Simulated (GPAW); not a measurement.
Consider Ti on a Zr site in ZrSi.

```cif
data_structure
_symmetry_space_group_name_H-M 'P 1'
_symmetry_Int_Tables_number 1
_cell_length_a 6.4943
_cell_length_b 6.4943
_cell_length_c 7.5280
_cell_angle_alpha 106.845
_cell_angle_beta 106.845
_cell_angle_gamma 99.550
_cell_volume 279.81
loop_
_atom_site_label
_atom_site_type_symbol
_atom_site_fract_x
_atom_site_fract_y
_atom_site_fract_z
_atom_site_occupancy
Ti1 Ti 0.73267 0.01872 0.68787 1
Zr2 Zr 0.23374 0.52234 0.93877 1
Zr3 Zr 0.73011 0.02083 0.18796 1
Zr4 Zr 0.22856 0.51747 0.43721 1
Zr5 Zr 0.76941 0.48068 0.56348 1
Zr6 Zr 0.27013 0.98160 0.81224 1
Zr7 Zr 0.76959 0.48200 0.06182 1
Zr8 Zr 0.26893 0.98105 0.31334 1
Si9 Si 0.45825 0.29273 0.68747 1
Si10 Si 0.95376 0.79819 0.93593 1
Si11 Si 0.45281 0.29832 0.18768 1
Si12 Si 0.95255 0.79711 0.43953 1
Si13 Si 0.04267 0.20223 0.56657 1
Si14 Si 0.54856 0.70830 0.80924 1
Si15 Si 0.04186 0.20253 0.05624 1
Si16 Si 0.54851 0.70916 0.31991 1
```

Absorber: atom 1, with 4 Si at 2.68 Å, 1 Si at 2.72 Å and 2 Si at 2.88 Å (7-fold; the defect atom itself). Method: GPAW, PBE, excited-electron core hole (neutral cell), 16-atom cell with 6.5 Å between holes, 3×3×3 k points, dipole transitions, Gaussian full width 0.94 eV up to 4 eV, rising linearly to 3.5 eV at 25 eV.

Where do the maxima of the Ti K edge fall?

Main maxima up to 27 eV above the zero (height): 6.9 eV (1.39), 9.4 eV (1.23), 14.5 eV (1.20), 17.7 eV (1.26) and 24.8 eV (1.48). A K edge sees empty p states, which here mix into the lowest empty bands, so that weight starts at the zero. The total-energy difference is 4983.68 eV. One term is added: -22.82 eV, since the hole is spin-paired here and a spin-polarised one costs that much less in the free atom (computed apart). The photon energy is then 4960.86 eV. The tabulated edge of the element is 4966 eV. The functional leaves an error of a few eV in such absolute values.

The Ti K spectrum (energy from the lowest empty level; intensity scaled to a mean of 1 over the first 20 eV):

```csv
E (eV),isotropic,ε ∥ x,ε ∥ y,ε ∥ z
-2.0,0.00,0.00,0.00,0.00
-1.5,0.00,0.00,0.00,0.00
-1.0,0.00,0.00,0.00,0.00
-0.5,0.02,0.03,0.02,0.03
0.0,0.13,0.14,0.09,0.15
0.5,0.25,0.27,0.20,0.29
1.0,0.30,0.34,0.22,0.34
1.5,0.30,0.38,0.21,0.31
2.0,0.32,0.42,0.25,0.30
2.5,0.39,0.46,0.38,0.34
3.0,0.45,0.45,0.47,0.42
3.5,0.60,0.60,0.60,0.59
4.0,0.84,0.89,0.72,0.90
4.5,0.96,0.98,0.71,1.18
5.0,0.98,1.12,0.65,1.17
5.5,1.06,1.38,0.77,1.03
6.0,1.16,1.34,1.13,1.02
6.5,1.32,1.20,1.51,1.25
7.0,1.39,1.14,1.58,1.44
7.5,1.27,1.05,1.42,1.32
8.0,1.13,0.96,1.30,1.15
8.5,1.12,1.02,1.24,1.09
9.0,1.19,1.18,1.23,1.15
9.5,1.23,1.20,1.24,1.24
10.0,1.16,1.02,1.21,1.24
10.5,1.04,0.83,1.15,1.13
11.0,0.95,0.76,1.09,0.99
11.5,0.93,0.82,1.07,0.91
12.0,0.98,0.97,1.08,0.89
12.5,1.05,1.12,1.13,0.91
13.0,1.12,1.18,1.20,0.96
13.5,1.16,1.16,1.27,1.05
14.0,1.19,1.10,1.32,1.14
14.5,1.20,1.06,1.35,1.19
15.0,1.19,1.05,1.34,1.18
15.5,1.18,1.10,1.30,1.13
16.0,1.18,1.21,1.24,1.09
16.5,1.21,1.34,1.19,1.10
17.0,1.24,1.45,1.15,1.13
17.5,1.26,1.49,1.12,1.16
18.0,1.26,1.49,1.11,1.18
18.5,1.25,1.45,1.10,1.19
19.0,1.24,1.41,1.10,1.20
19.5,1.22,1.36,1.10,1.22
20.0,1.21,1.31,1.10,1.23
20.5,1.21,1.28,1.09,1.25
21.0,1.20,1.26,1.09,1.26
21.5,1.21,1.26,1.10,1.28
22.0,1.23,1.27,1.11,1.31
22.5,1.27,1.29,1.15,1.38
23.0,1.33,1.32,1.20,1.45
23.5,1.39,1.36,1.27,1.53
24.0,1.44,1.38,1.36,1.58
24.5,1.47,1.39,1.43,1.58
25.0,1.47,1.38,1.49,1.55
25.5,1.45,1.35,1.53,1.47
26.0,1.40,1.29,1.54,1.38
26.5,1.34,1.23,1.51,1.29
27.0,1.27,1.16,1.44,1.20
27.5,1.19,1.10,1.36,1.12
```

Quadrupole 1s→3d transitions, which feed the pre-edge, are not in the dipole spectrum. In so small a cell the defects form an ordered array, and no site is far from one. The mesh is coarse (0.35 Å⁻¹ between points), so small maxima may be mesh ripples. Lifetime broadening is put in by hand, and intensities beyond about 20 eV depend on it and on the partial waves.

Wall times of the underlying runs (GPAW, PBE, Zr7TiSi8, 16 atoms, cutoff 400 eV), all on 4 MPI ranks of Arm Neoverse V1, shared host:

| run | k-mesh | spectrum's k-mesh | empty bands | core hole | wall time |
| --- | --- | --- | --- | --- | --- |
| SCF | 3×3×3 | – | – | – | 67 s |
| core-level spectrum | 3×3×2 | 3×3×3 | 172 | XCH | 3.3 min |

[Banner, clock and machine lines of the logs are left out without a mark of their own.]

[Logs are printed without paths, hosts, clocks, repeated set-up lines and the standing remarks that a program may print on its own settings, such as how far it seeks lower states.]

[Hosts, paths, dates, database ids (printed as entryN), source tags and the programs' standing remarks are cut or masked in the printed files.]

[Lists of maxima count a maximum above −3 eV only where it reaches 4 % of the highest in the window and stands out from its surroundings by 2 % of it (1.5 % where it reaches 55 %); shoulders and weaker maxima are passed over, and of the rest the first, up to two pre-edge ones and the few strongest are named.]
